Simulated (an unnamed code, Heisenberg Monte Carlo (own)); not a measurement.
# From J_ij to an ordering temperature, by hand: FeC2S2N2

Given the computed couplings of FeC2S2N2, work out by hand what they imply, and check the program's own numbers.

Method: PBEsol with U = 4.5 eV on Fe d; plane-wave spin-polarised DFT, collinear, default PAW files, exchange couplings from one run's states, in the unnamed code.

In doubt: couplings from runs with rigid moments are approximate, which bears on exchange couplings and what follows from them.

### 1. Set-up

The structure is monoclinic, space group C2/m (No. 12). Conventional cell: a = 10.630 Å, b = 3.742 Å, c = 6.168 Å, α = 90.00°, β = 105.04°, γ = 90.00°. Fe has 2 N at 2.06 Å and 4 S at 2.57 Å nearest. C has 1 N at 1.18 Å and 1 S at 1.67 Å nearest. Nearest to S lie 1 C at 1.67 Å and 2 Fe at 2.57 Å. N has 1 C at 1.18 Å and 1 Fe at 2.06 Å nearest. Farther neighbours and most contacts between anions are not listed.

### 2. The couplings

The input, input.yaml:

```yaml
crystal:
  lattice:
    - [10.63, -3.742, 0.0]
    - [10.63, 0.0, 0.0]
    - [-1.6003469016, 0.0, 5.9567704165]
  atoms:
    - { symbol: Fe, position: [0.0, 0.0, 0.0], spin: 3.3 }
    - { symbol: Fe, position: [0.5, 0.0, 0.0], spin: -3.3 }
    - { symbol: C, position: [0.0, 0.75861, 0.222] }
    - { symbol: C, position: [0.5, 0.75861, 0.222] }
    - { symbol: C, position: [0.0, 0.24139, 0.778] }
    - { symbol: C, position: [0.5, 0.24139, 0.778] }
    - { symbol: S, position: [0.0, 0.6103, 0.2668] }
    - { symbol: S, position: [0.5, 0.6103, 0.2668] }
    - { symbol: S, position: [0.0, 0.3897, 0.7332] }
    - { symbol: S, position: [0.5, 0.3897, 0.7332] }
    - { symbol: "N", position: [0.0, 0.85963, 0.17658] }
    - { symbol: "N", position: [0.5, 0.85963, 0.17658] }
    - { symbol: "N", position: [0.0, 0.14037, 0.82342] }
    - { symbol: "N", position: [0.5, 0.14037, 0.82342] }
magnetization:
  spin_polarized: true
kpoints:
  mp_grid: { grid: [4, 8, 6] }
  band_path:
    path:
      - [0.0, 0.0, 0.0]
      - [0.5, 0.0, 0.0]
      - [1.0, 0.5, 0.0]
      - [0.5, 0.5, 0.0]
      - [0.0, 0.0, 0.0]
      - [0.5, 0.5, -0.5]
      - [1.0, 0.5, -0.5]
    npoints: 11
hamiltonian:
  xc: pbesol
  hubbard:
    sites: [{ species: Fe, l: d, u_eff: 4.5, starting_ns: occupation_matrices }]
    projectors: ortho-atomic
scf:
  occupations: { method: fermi_dirac, width: 0.05 }
  lower_state_search: "off"
output:
  write_bands: true
  eigenstates:
    nscf_kmesh: { grid: [4, 8, 6] }
    top_band: c69
    exchange_couplings: { magnetic: [{ species: Fe }] }
checkpoint:
  read: ground.run
```

Launch:

```console
$ dft run input.yaml --threads 4 --pin off --max-ram 8192MiB --backend cpu --events-out ev --progress --plain --runs-dir out
```

Numbers of over 12 decimals in the logs are rounded to 6 here.

The program printed:

```text
Warning: crystal.symmetry: narrowed to the stabiliser of the occupation matrices — unitary ops 4 → 2, anti-unitary 4 → 2; lowered by the specified shells (site 0, l: d), (site 1, l: d); largest admitted image defect 4.4e-16, smallest excluded 3.3e-1 — at a splitting's scale: the group the occupation matrices' own texture admits
[...]
k-point 0 ↑: bands = [... 42 lower, 2.8713, 2.9810, 3.1821, 3.6442, 6.3119, 6.4290, 6.7305, 7.3633, ... 14 higher]
  k-point 1 ↑: bands = [... 42 lower, 2.8737, 2.9852, 3.1820, 3.6404, 6.3513, 6.4395, 6.7946, 7.3693, ... 14 higher]
  k-point 2 ↑: bands = [... 42 lower, 2.8205, 2.9651, 3.1804, 3.6325, 6.3812, 6.4887, 6.8830, 7.3830, ... 14 higher]
  k-point 99 ↓: bands = [... 42 lower, 2.7701, 2.8368, 3.0648, 3.7100, 6.4225, 6.5351, 6.8846, 7.2685, ... 14 higher]
Occupation matrices written to <dir>
[key lines of the parts left out:]
SCF converged after 12 iterations
Magnetization: 0.0000 μB (46.0000 up, 46.0000 down)
Free energy (F): -14931.639229 eV
Fermi energy:    4.822858 eV
```

It took 13 min on 4 threads of Intel Xeon 6975P-C (Granite Rapids), shared host; peak memory 4.3 GiB; 51 min of CPU time.

This run about the antiferromagnetic state, at constrained moments, gave the couplings below. The convention is E = −Σ J_ij e_i·e_j over ordered pairs of unit vectors, so every pair counts twice and J > 0 favours parallel moments. The Fe atoms that carry the moments see the same couplings, so one of them stands for all; s is +1 for neighbours whose moment is parallel in this state and −1 for opposed ones.

| distance (Å) | neighbours z | s | J (meV) |
| --- | --- | --- | --- |
| 3.74 | 2 | +1 | 0.579 |
| 5.63 | 2 | -1 | -2.18 |
| 5.63 | 2 | -1 | -3.55 |

Shells beyond 5.63 Å are left out: from this cut on the running sum stays, over the next shells, within 2.5 % of the sum out to 11.4 Å, so closeness to the program's value is partly built in; the exercise shows the formula.

### 3. The molecular field

Replace the neighbours of one spin by their thermal mean, ⟨e_j⟩ = s_j m ẑ. Since each pair enters the energy twice, the spin feels E = −h e_z with h = 2 J₀ m and J₀ = Σ z s J. A classical unit vector in this field has m = L(h/k_BT), and the Langevin function starts as L(x) ≈ x/3. A solution with m ≠ 0 first appears where 2 J₀/(3 k_BT) = 1.

| distance (Å) | z × s × J | term (meV) | running J₀ (meV) | 2 J₀/3k_B (K) |
| --- | --- | --- | --- | --- |
| 3.74 | 2 × (+1) × (0.579) | 1.16 | 1.16 | 8.96 |
| 5.63 | 2 × (-1) × (-2.18) | 4.36 | 5.52 | 42.7 |
| 5.63 | 2 × (-1) × (-3.55) | 7.1 | 12.6 | 97.6 |

With k_B = 0.08617 meV/K: T = 2 × 12.62 / (3 × 0.08617) = 97.6 K. The program, summing all shells, gives 97.5 K.

### 4. A check against total energies

The energy of a collinear order is −Σ z s J a spin, with the signs s of that order. Summed by program over every pair out to 11.4 Å, against the free energies of self-consistent runs at a smearing of 0.05 eV (meV a magnetic atom, above «antiferro q=(1/2,1/2,0) +−»; q in fractions of the reciprocal vectors of the smallest cell; some runs did not keep their typed orbital occupations):

| typed order | from the couplings | self-consistent | largest moment (μB) |
| --- | --- | --- | --- |
| antiferro q=(1/2,1/2,1/2) +− | 0.645 | 0.671 | 3.31 |
| antiferro q=(0,1/2,0) +− | 11.2 | 9.89 | 3.31 |
| antiferro q=(0,1/2,1/2) +− | 11.2 | 9.96 | 3.31 |
| antiferro q=(0,0,1/2) +− | 22.8 | 22.5 | 3.32 |
| ferro + | 23.6 | 23.4 | 3.32 |

### 5. Outcome

```
J₀ from the table                     : 12.6 meV
mean-field temperature by hand        : 97.6 K
mean-field temperature of the program : 97.5 K
```

The table gives J₀ = 12.6 meV and a mean-field temperature of 97.6 K, 0.074 % from the program's value. Summed by distance, the neighbours at 5.63 Å support the order most, with 11.5 meV. The couplings miss the energies of the other orders by up to 13 %; leaving out the last 1 Å of pairs moves the sums by up to 0.0729 meV. Couplings as large as those listed do not join the spins in all three directions, so the real order hangs on weaker ones, and an isotropic model of layers or chains alone would not order above 0 K. Fluctuations lower the estimate: 46.0 K by Tyablikov and 54.2 K by Monte Carlo (own code), smoothed heat-capacity peak, against 97.5 K in mean field.

Caveats: In sibling runs with other settings (the kind of rotation and the functional; 5 of 5 at rigid moments) the mean-field temperature, where this order stays the lowest by its couplings, runs from 91.3 to 112 K. This exercise is set only for crystals whose listed pairs give the program's mean-field value within 4 %, so that agreement is no test of the method. Temperatures are for classical spins of fixed length. The cell is a database entry; whether it is the phase that this substance takes at low temperature was not checked, so the results belong to this structure alone. The program's own search for lower states was off in the run that this rests on.

[Logs and program files are shortened in this print: banners, set-up blocks, solver, clock and traceback lines can be left out without a mark of their own.]

[Logs are printed without paths, hosts, clocks, repeated set-up lines and the standing remarks that a program may print on its own settings, such as how far it seeks lower states.]

[Hosts, paths, dates, database ids (printed as entryN), source tags and the programs' standing remarks are cut or masked in the printed files.]

[Where a cell is said to come from a database of computed structures, the database is the Materials Project.]
